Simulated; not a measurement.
# AlN (F-43m): N_i (6-fold void), q = −1

One charge state (−1) of a self-interstitial in AlN (F-43m), run in a cell of 54 host atoms with 1 N put in.

Method: plane-wave PAW DFT, r2SCAN; relaxation and single points of a defect supercell at fixed charge in a uniform background.

## 1. The structure

The cell holds 55 atoms: 27 Al and 28 N. Cell: a = 9.270 Å, b = 9.270 Å, c = 9.270 Å, α = 60.0°, β = 60.0°, γ = 60.0°. It derives from AlN (space group F-43m). Nearest the centre at fractional (0.875, 0.208, 0.208): N55 at 0.00 Å, N2 at 1.81 Å, N40 at 1.81 Å, N44 at 1.81 Å, Al7 at 1.81 Å, Al3 at 1.81 Å, Al45 at 1.81 Å, Al1 at 2.84 Å. The cell carries charge −1.

Structure file:

```xyz
55
Lattice="0.0000 6.5546 6.5546 6.5546 0.0000 6.5546 6.5546 6.5546 0.0000" Properties=species:S:1:pos:R:3 pbc="T T T"
Al    0.0000    0.0000    0.0000
N     1.0924    1.0924    1.0924
Al    2.1849    2.1849    0.0000
N     3.2773    3.2773    1.0924
Al    4.3698    4.3698    0.0000
N     5.4622    5.4622    1.0924
Al    2.1849    0.0000    2.1849
N     3.2773    1.0924    3.2773
Al    4.3698    2.1849    2.1849
N     5.4622    3.2773    3.2773
Al    6.5546    4.3698    2.1849
N     7.6471    5.4622    3.2773
Al    4.3698    0.0000    4.3698
N     5.4622    1.0924    5.4622
Al    6.5546    2.1849    4.3698
N     7.6471    3.2773    5.4622
Al    8.7395    4.3698    4.3698
N     9.8320    5.4622    5.4622
Al    0.0000    2.1849    2.1849
N     1.0924    3.2773    3.2773
Al    2.1849    4.3698    2.1849
N     3.2773    5.4622    3.2773
Al    4.3698    6.5546    2.1849
N     5.4622    7.6471    3.2773
Al    2.1849    2.1849    4.3698
N     3.2773    3.2773    5.4622
Al    4.3698    4.3698    4.3698
N     5.4622    5.4622    5.4622
Al    6.5546    6.5546    4.3698
N     7.6471    7.6471    5.4622
Al    4.3698    2.1849    6.5546
N     5.4622    3.2773    7.6471
Al    6.5546    4.3698    6.5546
N     7.6471    5.4622    7.6471
Al    8.7395    6.5546    6.5546
N     9.8320    7.6471    7.6471
Al    0.0000    4.3698    4.3698
N     1.0924    5.4622    5.4622
Al    2.1849    6.5546    4.3698
N     3.2773    7.6471    5.4622
Al    4.3698    8.7395    4.3698
N     5.4622    9.8320    5.4622
Al    2.1849    4.3698    6.5546
N     3.2773    5.4622    7.6471
Al    4.3698    6.5546    6.5546
N     5.4622    7.6471    7.6471
Al    6.5546    8.7395    6.5546
N     7.6471    9.8320    7.6471
Al    4.3698    4.3698    8.7395
N     5.4622    5.4622    9.8320
Al    6.5546    6.5546    8.7395
N     7.6471    7.6471    9.8320
Al    8.7395    8.7395    8.7395
N     9.8320    9.8320    9.8320
N     2.7311    7.1009    7.1009
```

Screening for the image-charge correction: ε∞ = 4.64, ε0 = 8.52, computed on the host (DFPT, PBEsol, on the r2SCAN cell), and a cell off the functional's own equilibrium shifts the ionic part.

The cell's shortest repeat is 9.3 Å.

The total moment is held at 2 μB.

## 2. Relaxation, r2SCAN

Each atom starts 0.05 Å or so off its site in a random direction: a symmetric start keeps its symmetry, and would miss off-centre moves and Jahn–Teller distortions. Forces are taken at one point at (¼, ¼, ¼). The cell holds 1 electron more than the neutral one, with a uniform background that keeps it neutral on the whole. The moment is locked at 2 μB to get this spin state; other moments, where tried, are runs of their own.

Contents of qm1_M2.relax/input.yaml:

```yaml
crystal:
  lattice:
    - [0.0, 6.55463774, 6.55463774]
    - [6.55463774, 0.0, 6.55463774]
    - [6.55463774, 6.55463774, 0.0]
  atoms:
    - { symbol: Al, position: [0.0, 0.0, 0.0] }
    - { symbol: "N", position: [0.08333333, 0.08333333, 0.08333333] }
    - { symbol: Al, position: [0.0, 0.0, 0.33333333] }
    - { symbol: "N", position: [0.08333333, 0.08333333, 0.41666667] }
    - { symbol: Al, position: [0.0, 0.0, 0.66666667] }
    - { symbol: "N", position: [0.08333333, 0.08333333, 0.75] }
    - { symbol: Al, position: [0.0, 0.33333333, 0.0] }
    - { symbol: "N", position: [0.08333333, 0.41666667, 0.08333333] }
    - { symbol: Al, position: [0.0, 0.33333333, 0.33333333] }
    - { symbol: "N", position: [0.08333333, 0.41666667, 0.41666667] }
    - { symbol: Al, position: [0.0, 0.33333333, 0.66666667] }
    - { symbol: "N", position: [0.08333333, 0.41666667, 0.75] }
    - { symbol: Al, position: [0.0, 0.66666667, 0.0] }
    - { symbol: "N", position: [0.08333333, 0.75, 0.08333333] }
    - { symbol: Al, position: [0.0, 0.66666667, 0.33333333] }
    - { symbol: "N", position: [0.08333333, 0.75, 0.41666667] }
    - { symbol: Al, position: [0.0, 0.66666667, 0.66666667] }
    - { symbol: "N", position: [0.08333333, 0.75, 0.75] }
    - { symbol: Al, position: [0.33333333, 0.0, 0.0] }
    - { symbol: "N", position: [0.41666667, 0.08333333, 0.08333333] }
    - { symbol: Al, position: [0.33333333, 0.0, 0.33333333] }
    - { symbol: "N", position: [0.41666667, 0.08333333, 0.41666667] }
    - { symbol: Al, position: [0.33333333, 0.0, 0.66666667] }
    - { symbol: "N", position: [0.41666667, 0.08333333, 0.75] }
    - { symbol: Al, position: [0.33333333, 0.33333333, 0.0] }
    - { symbol: "N", position: [0.41666667, 0.41666667, 0.08333333] }
    - { symbol: Al, position: [0.33333333, 0.33333333, 0.33333333] }
    - { symbol: "N", position: [0.41666667, 0.41666667, 0.41666667] }
    - { symbol: Al, position: [0.33333333, 0.33333333, 0.66666667] }
    - { symbol: "N", position: [0.41666667, 0.41666667, 0.75] }
    - { symbol: Al, position: [0.33333333, 0.66666667, 0.0] }
    - { symbol: "N", position: [0.41666667, 0.75, 0.08333333] }
    - { symbol: Al, position: [0.33333333, 0.66666667, 0.33333333] }
    - { symbol: "N", position: [0.41666667, 0.75, 0.41666667] }
    - { symbol: Al, position: [0.33333333, 0.66666667, 0.66666667] }
    - { symbol: "N", position: [0.41666667, 0.75, 0.75] }
    - { symbol: Al, position: [0.66666667, 0.0, 0.0] }
    - { symbol: "N", position: [0.75, 0.08333333, 0.08333333] }
    - { symbol: Al, position: [0.66666667, 0.0, 0.33333333] }
    - { symbol: "N", position: [0.75, 0.08333333, 0.41666667] }
    - { symbol: Al, position: [0.66666667, 0.0, 0.66666667] }
    - { symbol: "N", position: [0.75, 0.08333333, 0.75] }
    - { symbol: Al, position: [0.66666667, 0.33333333, 0.0] }
    - { symbol: "N", position: [0.75, 0.41666667, 0.08333333] }
    - { symbol: Al, position: [0.66666667, 0.33333333, 0.33333333] }
    - { symbol: "N", position: [0.75, 0.41666667, 0.41666667] }
    - { symbol: Al, position: [0.66666667, 0.33333333, 0.66666667] }
    - { symbol: "N", position: [0.75, 0.41666667, 0.75] }
    - { symbol: Al, position: [0.66666667, 0.66666667, 0.0] }
    - { symbol: "N", position: [0.75, 0.75, 0.08333333] }
    - { symbol: Al, position: [0.66666667, 0.66666667, 0.33333333] }
    - { symbol: "N", position: [0.75, 0.75, 0.41666667] }
    - { symbol: Al, position: [0.66666667, 0.66666667, 0.66666667] }
    - { symbol: "N", position: [0.75, 0.75, 0.75] }
    - { symbol: "N", position: [0.875, 0.208333, 0.208333] }
  host:
    repeats: [3, 3, 3]
    atoms:
      - { symbol: Al, position: [0.0, 0.0, 0.0] }
      - { symbol: "N", position: [0.25, 0.25, 0.25] }
total_charge: -1
basis:
  ecutwfc: 500
  xc_grid: 2
hamiltonian:
  xc: r2scan
kpoints:
  mp_grid: { grid: [1, 1, 1], shift: [0.25, 0.25, 0.25] }
magnetization:
  spin_polarized: true
  initial_magnetization: 2
  spin_locking: { lock_magnetization: hard }
scf:
  occupations: { method: fixed }
  max_iter: 100
output:
  forces: true
  charged_corrections:
    epsilon: 4.64
    static_epsilon: 8.52
    defect_position: [0.875, 0.208333, 0.208333]
relax:
  f_tol: 0.02
  max_steps: 80
  random_displacement: { amplitude: 0.05, seed: 8679 }
checkpoint:
  write: "../qm1_M2.relax.run"
  compress: false
  write_wavefunctions: true
  write_every: 100000
```

Started as:

```console
dft run input.yaml --threads 4 --pin off --max-ram 7536MiB --backend cpu --events-out ev --progress --plain --runs-dir out
```

Numbers of over 12 decimals in the logs are rounded to 6 here.

Output:

```text
[... repeated set-up lines and file paths are left out, and long positions are rounded to six places ...]
Warning: This run holds its total moment fixed (magnetization.spin_locking.lock_magnetization: hard) and mixes its density by anderson or broyden (scf.mixing.algorithm, typed or taken by auto). [...]
Engine: dft, aarch64-unknown-linux-gnu
Pseudopotentials: kind: paw
Pseudopotential: Al, paw, valence charge 3, recommended cutoff 500 eV (meta_gga), Al.paw
Pseudopotential: N, paw, valence charge 5, recommended cutoff 500 eV (meta_gga), N.paw
Functional definition: r2SCAN
  parameter k0 = 0.174
  parameter k1 = 0.065
  parameter a1 = 4.9479
  exchange = r2scan_x(k0 = k0, k1 = k1, a1 = a1)
  correlation = r2scan_c
Crystal: 55 atoms, lattice volume = 563.217 Å³
Basis set: ecut = 500 eV, 14331 PW (Γ), exchange–correlation on 144×144×144 points (8 copies of the dense FFT grid, shifted against one another)
Bands: 167, of which v1, the nominal top of the filled ones, is band 111 counted from 1 (110 counted from 0)
Symmetry: 1 space group operations
k-points: 1
Non-local potential: Al, projectors of the file, l = 0: 2, l = 1: 2, l = 2: 1
Non-local potential: N, projectors of the file, l = 0: 2, l = 1: 2, l = 2: 1
PAW form: soft (Blöchl's): semilocal exchange-correlation on the pseudo side does not see the compensation charge
PAW frozen core: Al, regenerated for the run's functional (the file was generated under x = pbe(κ = 0.804, μ = 0.219515), c = pbe(β = 0.066725))
PAW frozen core: N, regenerated for the run's functional (the file was generated under x = pbe(κ = 0.804, μ = 0.219515), c = pbe(β = 0.066725))
PAW one-centre angular grid: Al, 302 points (default); XC on 160 Gauss nodes
PAW one-centre angular grid: N, 302 points (default); XC on 160 Gauss nodes
Initial density: superposition of atomic densities (chi_scale 0.1, normalization cell, long waves kept (reshape's long-wave potential 0.16 eV rms))
Starting moments: Σ|m| = 2 μB on 55 of 55 sites
Initial wavefunctions: pseudopotential atomic-orbital guess
Functional: x = r2scan, c = r2scan; τ floored in thin density (d = 2e-4 eV/Å³)
SCF iter   1: F=—  HF=-25453.140849 eV  |F-HF|=—  |Δ(HF+E_count)|=         —  Δρ=6.78e-2 (↑6.78e-2 ↓6.66e-2)  dr2=1.21e2  dr2_τ=3.98e0  dr2_m=8.74e-1  M=2.000 μB ∫|m|=2.014 μB  β_m=1.20  ethr=3.10e-3  ⟨swp⟩=5.0  Hψ=1070  notcnv=0  defer=104
preconditioner: auto → Resta (q_TF=auto, 2.336 Å⁻¹)  ε∞=3.3  [insulator: Δε(μ)=0.918 eV  Ē_g=15.311 eV  n_scr=112 (ndim 8)  ℏωp=23.3 eV  f_vac=0.000  ε∞_Penn≈3.3]
spin=Collinear: Resta preconditioning applied to the charge; magnetization (m = ρ↑ − ρ↓) channel mixes plain (no charge-response kernel on spin).
SCF iter   2: F=—  HF=-25431.089267 eV  |F-HF|=—  |Δ(HF+E_count)|=    2.21e1  Δρ=3.49e-2 (↑3.49e-2 ↓3.48e-2)  dr2=3.37e1  dr2_τ=2.98e-1  dr2_m=1.02e-2  M=2.000 μB ∫|m|=2.112 μB  β_m=1.20  ethr=3.10e-3  ⟨swp⟩=3.0  Hψ=588  notcnv=0  defer=106  κ⁻¹=1.0e0(r=1)
SCF iter   3: F=—  HF=-25427.619718 eV  |F-HF|=—  |Δ(HF+E_count)|=    3.47e0  Δρ=1.77e-2 (↑1.77e-2 ↓1.77e-2)  dr2=4.45e0  dr2_τ=5.11e-2  dr2_m=9.15e-3  M=2.000 μB ∫|m|=2.142 μB  β_m=1.20  ethr=3.10e-3  ⟨swp⟩=2.5  Hψ=525  notcnv=0  defer=106  κ⁻¹=7.1e-2(r=2)
SCF iter   4: F=—  HF=-25428.181228 eV  |F-HF|=—  |Δ(HF+E_count)|=   5.62e-1  Δρ=1.18e-2 (↑1.18e-2 ↓1.18e-2)  dr2=1.59e0  dr2_τ=2.42e-2  dr2_m=7.51e-4  M=2.000 μB ∫|m|=2.140 μB  β_m=1.20  ethr=2.01e-3  ⟨swp⟩=2.0  Hψ=296  notcnv=0  defer=107  κ⁻¹=6.9e-3(r=3)
SCF iter   5: F=—  HF=-25428.345898 eV  |F-HF|=—  |Δ(HF+E_count)|=   1.65e-1  Δρ=2.12e-3 (↑2.12e-3 ↓1.95e-3)  dr2=5.28e-2  dr2_τ=1.41e-3  dr2_m=2.90e-3  M=2.000 μB ∫|m|=2.122 μB  β_m=1.20  ethr=7.15e-4  ⟨swp⟩=2.0  Hψ=296  notcnv=0  defer=107  κ⁻¹=6.0e-4(r=4)
SCF iter   6: F=—  HF=-25428.360847 eV  |F-HF|=—  |Δ(HF+E_count)|=   1.49e-2  Δρ=9.35e-4 (↑8.91e-4 ↓9.35e-4)  dr2=1.22e-2  dr2_τ=1.70e-4  dr2_m=1.76e-4  M=2.000 μB ∫|m|=2.127 μB  β_m=1.20  ethr=2.38e-5  ⟨swp⟩=2.5  Hψ=460  notcnv=0  defer=108  κ⁻¹=1.9e-4(r=5)
SCF iter   7: F=—  HF=-25428.362692 eV  |F-HF|=—  |Δ(HF+E_count)|=   1.84e-3  Δρ=5.70e-4 (↑5.70e-4 ↓5.53e-4)  dr2=3.58e-3  dr2_τ=6.94e-5  dr2_m=5.36e-5  M=2.000 μB ∫|m|=2.126 μB  β_m=1.20  ethr=5.50e-6  ⟨swp⟩=2.5  Hψ=490  notcnv=0  defer=108  κ⁻¹=3.0e-5(r=6)
SCF iter   8: F=—  HF=-25428.363339 eV  |F-HF|=—  |Δ(HF+E_count)|=   6.47e-4  Δρ=2.51e-4 (↑2.51e-4 ↓2.51e-4)  dr2=7.99e-4  dr2_τ=1.60e-5  dr2_m=9.47e-6  M=2.000 μB ∫|m|=2.125 μB  β_m=1.20  ethr=1.61e-6  ⟨swp⟩=2.0  Hψ=458  notcnv=0  defer=108  κ⁻¹=6.1e-6(r=7)
SCF iter   9: F=—  HF=-25428.363736 eV  |F-HF|=—  |Δ(HF+E_count)|=   3.97e-4  Δρ=7.55e-5 (↑7.55e-5 ↓7.04e-5)  dr2=1.00e-4  dr2_τ=1.46e-6  dr2_m=1.48e-6  M=2.000 μB ∫|m|=2.125 μB  β_m=1.20  ethr=3.60e-7  ⟨swp⟩=2.0  Hψ=458  notcnv=0  defer=108  κ⁻¹=6.4e-7(r=8)
SCF iter  10: F=—  HF=-25428.363749 eV  |F-HF|=—  |Δ(HF+E_count)|=   1.31e-5  Δρ=4.24e-5 (↑4.14e-5 ↓4.24e-5)  dr2=2.93e-5  dr2_τ=4.87e-7  dr2_m=4.06e-7  M=2.000 μB ∫|m|=2.125 μB  β_m=1.20  ethr=4.51e-8  ⟨swp⟩=2.0  Hψ=477  notcnv=0  defer=108  κ⁻¹=7.0e-7(r=8)
[...]
relax step  13: F+E_penalty+E_count = -25434.30724260 eV  Δ(F+E_penalty+E_count) = -2.313e-3 eV  max|allowed force component| = 6.675e-2 eV/Å  Δτ_max = 0.0093 Å  (8 SCF iters, accepted)
relax step  14: F+E_penalty+E_count = -25434.30898386 eV  Δ(F+E_penalty+E_count) = -1.741e-3 eV  max|allowed force component| = 3.219e-2 eV/Å  Δτ_max = 0.0290 Å  (8 SCF iters, dr2 threshold 2.00e-6 eV, accepted)
relax step  15: F+E_penalty+E_count = -25434.30905812 eV  Δ(F+E_penalty+E_count) = -7.426e-5 eV  max|allowed force component| = 2.007e-2 eV/Å  Δτ_max = 0.0060 Å  (8 SCF iters, accepted)
[...]
relax step  16: F+E_penalty+E_count = -25434.30916149 eV  Δ(F+E_penalty+E_count) = -1.034e-4 eV  max|allowed force component| = 6.454e-3 eV/Å  Δτ_max = 0.0013 Å  (7 SCF iters, accepted)
NSCF: frozen V_eff on 1 k-points
the band table was solved once a step of the walk had ended and its energy, with any forces and stress, was formed, with the checks that follow a solve (1967 applications of the Hamiltonian). They found nothing against the state; [...]
iter 1 solved again at ethr=5.07e-12 eV; its pass at ethr=3.10e-3 eV (dr2=1.13e-8 eV) is discarded
SCF iter   1: F=—  HF=-25434.309161 eV  |F-HF|=—  |Δ(HF+E_count)|=         —  Δρ=8.10e-7 (↑8.10e-7 ↓7.82e-7)  dr2=1.13e-8  dr2_τ=1.69e-10  dr2_m=6.16e-10  M=2.000 μB ∫|m|=2.207 μB  β_m=1.20  ethr=5.07e-12  ⟨swp⟩=1.0  Hψ=934  notcnv=0
SCF iter   2: F=-25434.309161 eV  HF=-25434.309161 eV  |F-HF|=2.55e-10  |Δ(HF+E_count)|=   1.94e-9  Δρ=5.13e-7 (↑4.99e-7 ↓5.13e-7)  dr2=5.67e-9  dr2_τ=4.42e-11  dr2_m=4.39e-11  M=2.000 μB ∫|m|=2.207 μB  ethr=5.07e-12  ⟨swp⟩=2.5  Hψ=566  notcnv=0
SCF 17 converged in 2 iterations: F = -25434.309161 eV  dr2 = 5.67e-9
NSCF: frozen V_eff on 1 k-points
the band table was solved once a step of the walk had ended and its energy, with any forces and stress, was formed, with the checks that follow a solve (1304 applications of the Hamiltonian). They found nothing against the state; [...]
SCF converged after 2 iterations
Stability not checked: this state was not tested for a lower state beside it, because the mixer in use, unlike msr1, does not test its closes by its own steps (another_mixer; see scf.mixing.algorithm and scf.lower_state_search)
Magnetization: 2.0000 μB (112.0000 up, 110.0000 down)
Absolute magnetization: 2.2117 μB (∫|ρ↑−ρ↓|, with the PAW one-centre terms)
Spin contamination: 0.0113 ħ² per cell (⟨S²⟩ above its minimum at these occupations)
Per-site moments (μB) at R_I (Å): [(0.000194389, 0.747635), (-0.00219539, 0.745457), (0.00330964, 0.766303), [... 52 left out ...]
Free energy (F): -25434.309161 eV
Harris-Foulkes:  -25434.309161 eV  (|F-HF|=2.55e-10)
Internal energy: -25434.309161 eV  (E = F + TS)
E sigma→0 (E₀):  -25434.309161 eV
Fermi energy:    8.160387 (↑ 8.039011, ↓ 8.160387) eV
--- Per-component energies (eV) ---
  E_band       = 356.294725
  E_kinetic    = 4506.693294
  E_local      = -6284.674228  (includes V_loc(G=0)·N_el)
  E_nonlocal   = 1517.471993
  E_hartree    = 2209.526356
  E_xc         = -2742.823790
  E_vxc        = -3321.607057  (∫ρ·V_xc dr)
  E_paw        = -16399.472281  (= ΣΔE_a)
  E_vpaw       = -659.254849  (= ΣTr[D̂ρ^β])
  E_aug_tail   = 0.000486  (compensation charges beyond the density's cutoff)
  E_vtau       = 178.612307  (kinetic-family band-sum trace: ∫τ·v_τ [+ j·A + Jᵃ·Aᵃ] dr)
  E_ewald      = -8238.580266
  E_core_change = -2.450726  (= ΣΔE_core)
  E_smearing   = -0.000000  (= −TS)
  E_closure    = 0.000000  (closes the sum)
  E_deformation_potential = -17.392741  (in the stress; not in F)
  Σ components = -25434.309161   (vs F -25434.309161, Δ=0.00e0)
--- Forces (eV/Å), atoms counted from 1 ---
  atom   1  Al     0.00170174    -0.00228557    -0.00105516
  atom   2  N      0.00073446    -0.00167517    -0.00124864
  atom   3  Al     0.00185413     0.00013463    -0.00161133
  [... 3 atoms left out ...]
  atom   7  Al     0.00049683    -0.00267466     0.00094071
  [... 30 atoms left out ...]
  atom  38  N     -0.00070782     0.00031865     0.00089024
  atom  39  Al    -0.00124792    -0.00262474     0.00284224
  atom  40  N     -0.00053023    -0.00170707     0.00633954
  [... 3 atoms left out ...]
  atom  44  N     -0.00042683    -0.00056498    -0.00107296
  atom  45  Al    -0.00316130    -0.00271869    -0.00228897
  [... 9 atoms left out ...]
  atom  55  N      0.00053009    -0.00275617    -0.00082393
  max |Σ_I F_I| component: 5.13e-2 eV/Å
--- Charged-cell corrections in eV (Makov–Payne, q = -1.000 e, ε = 8.520) ---
  F (periodic)     = -25434.309161  (uncorrected; the corrections below are reported, never added to it)
  E_corr1          = +0.295549  (monopole, q²α_M/2εL)
  F Makov-Payne    = -25434.013612  (F + E_corr1; no measured alignment; for a localised charge, not one spread in a band: unchecked)
  no potential alignment in this run, which stands beside a crystal: run the host's input off dft write-host-input, and read the two finished runs by dft place-levels (neither reads a slab, a wire or a sheet, whose cell leaves a vacuum)
--- Band table (eV) ---
  k-point 0 ↑: bands = ["-9.4587", "-8.5836", "-8.0200", "-7.7181", [... 159 left out ...] "18.7570", "18.9576", "18.9772", "19.2055"]
  k-point 0 ↓: bands = ["-8.9448", "-8.2170", "-7.8883", "-7.6645", [... 159 left out ...] "18.7796", "18.9665", "18.9887", "19.2291"]
--- Relaxed structure (16 steps of the walk, 14 accepted, 0 SCFs on fresh bases) ---
  F+E_penalty+E_count = -25434.30916149 eV   max|allowed force component| = 6.454e-3 eV/Å
  atoms:
    - { symbol: Al, position: [0.002714, -0.006084, -0.007047] }
    - { symbol: N, position: [0.102036, 0.063505, 0.062588] }
    - { symbol: Al, position: [0.002637, 0.004489, 0.318907] }
    [... 3 atoms left out ...]
    - { symbol: Al, position: [0.002632, 0.319815, 0.003615] }
    [... 30 atoms left out ...]
    - { symbol: N, position: [0.750843, 0.082131, 0.081188] }
    - { symbol: Al, position: [0.664464, 0.001357, 0.331433] }
    - { symbol: N, position: [0.742130, 0.076480, 0.422403] }
    [... 3 atoms left out ...]
    - { symbol: N, position: [0.742156, 0.423316, 0.075579] }
    - { symbol: Al, position: [0.671267, 0.336595, 0.335656] }
    [... 9 atoms left out ...]
    - { symbol: N, position: [0.918696, 0.249593, 0.248743] }
```

Wall time 4.6 min (4 threads of Arm Neoverse V1, shared host); peak memory 1.8 GiB.

The steps of the relaxation:

```csv
step,energy less that of the first step (eV),largest force component (eV/Å)
1,0.0000,6.9428
2,-3.0568,3.9992
3,-4.3172,0.6867
4,-4.5596,0.8780
5,-4.9057,2.3655
6,-5.4816,0.9953
7,-5.7525,1.5603
8,-5.8836,0.4705
9,-5.8379,0.6107
10,-5.9295,0.1340
11,-5.9412,0.0997
12,-5.9344,0.2540
13,-5.9435,0.0667
14,-5.9452,0.0322
15,-5.9453,0.0201
16,-5.9454,0.0065
```

Relaxation steps 9, 12 were tried and not accepted.

The atoms that moved most (Å, from the sites as typed, ahead of the random displacement, the mean shift of all atoms taken out):

```csv
atom,dx,dy,dz,length
N55,0.536,0.556,0.555,0.952
N2,-0.265,-0.009,-0.009,0.265
N46,0.248,-0.012,-0.012,0.249
Al9,0.051,-0.067,-0.067,0.108
Al7,-0.064,0.046,-0.073,0.107
Al3,-0.064,-0.072,0.045,0.107
N40,-0.006,-0.009,-0.098,0.099
N44,-0.006,-0.097,-0.009,0.098
```

The largest force component ends at 0.0065 eV/Å, within the tolerance of 0.02 eV/Å. The energy fell by 5.95 eV, counted from the randomly displaced start.

Neighbours of N55 at the end:

```csv
atom,distance (Å)
Al9,1.842
Al3,1.858
Al7,1.858
Al45,1.874
N4,2.262
N8,2.262
N40,2.292
N44,2.292
```

(Part 1 of 2 ends here.)

[Logs are printed without paths, hosts, clocks, repeated set-up lines and the standing remarks that a program may print on its own settings, such as how far it seeks lower states.]

[Hosts, paths, dates, database ids (printed as entryN), source tags and the programs' standing remarks are cut or masked in the printed files.]

[A defect's name tells the site on which it was built; relaxed atoms can leave that site.]

[For some hosts the program warned that the k-mesh of the response run may be too coarse for force constants and the static dielectric constant; such warnings are not shown here.]
